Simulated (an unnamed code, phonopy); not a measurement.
## LiBr: pressure against volume, fitted and tested on a withheld row

System: LiBr, 1 Li and 1 Br in the cell, space group Fm-3m. From the study “LiBr (Fm-3m): phonons against volume”.

Method: DFT LDA, scalar-relativistic, plane waves, PAW (unnamed code). Settings shared by all rows: cutoff 420 eV.

The table, with one value held back:

```
volume (Å³/atom)  pressure (GPa)
          18.153           1.088
          18.434           0.524
          18.715           0.003
          18.995          -0.477
          19.276          -0.920
           19.65               ?
```

**Question.** Fit the rows given and predict the pressure at volume = 19.65 Å³/atom.

**Law.** The bulk modulus is B = −dP/d ln V, and it changes with volume, so the pressure is fitted as a parabola in u = ln(V/18.995). In symbols, P = c0 + c1 u + c2 u², with pressure in GPa.

**Fit.** Least squares on 5 rows gives c0 = -0.477, c1 = -31.2285 and c2 = 72.4697.

```
volume (Å³/atom)          u  computed      fit  computed − fit
          18.153   -0.04534     1.088   1.0879          0.0001
          18.434  -0.029979     0.524   0.5243         -0.0003
          18.715   -0.01485     0.003   0.0027          0.0003
          18.995          0    -0.477  -0.4770          0.0000
          19.276   0.014685    -0.920  -0.9200          0.0000
```

At V = 18.995, where u = 0, the slope gives B = −dP/d ln V = 31.2 GPa. The fit crosses zero pressure at u = -0.0148, V = 18.72 Å³/atom.

**Prediction.** At volume = 19.65 Å³/atom, u = 0.033902, so the law predicts -1.4524 GPa. The computed value is -1.457 GPa, 0.0046 below the prediction (0.3 % of it). The row lies beyond the fitted rows, so this is an extrapolation. The miss is 23 times the rms residual of the fit, 0.0002.

Measured cost of this study's runs, whether or not they are used above (unnamed code, LDA, LiBr, 2 atoms, cutoff 420 eV), all on 4 threads of Arm Neoverse N1, shared host:

| run | k-mesh | q-mesh | runs | wall time |
| --- | --- | --- | --- | --- |
| SCF | 6×6×6 | – | 1 | 0.5 s |
| cell relaxation | 8×8×8 | – | 3 | 1.1 to 1.7 s each |
| DFPT phonons | 8×8×8 | 4×4×4 | 6 | 64 to 68 s each |
| SCF | 8×8×8 | – | 5 | 0.54 to 0.65 s each |

[Logs are printed without paths, hosts, clocks, repeated set-up lines and the standing remarks that a program may print on its own settings, such as how far it seeks lower states.]

[Hosts, paths, dates, database ids (printed as entryN), source tags and the programs' standing remarks are cut or masked in the printed files.]

[A step with changed settings may run another functional than the one named; its input shows which.]
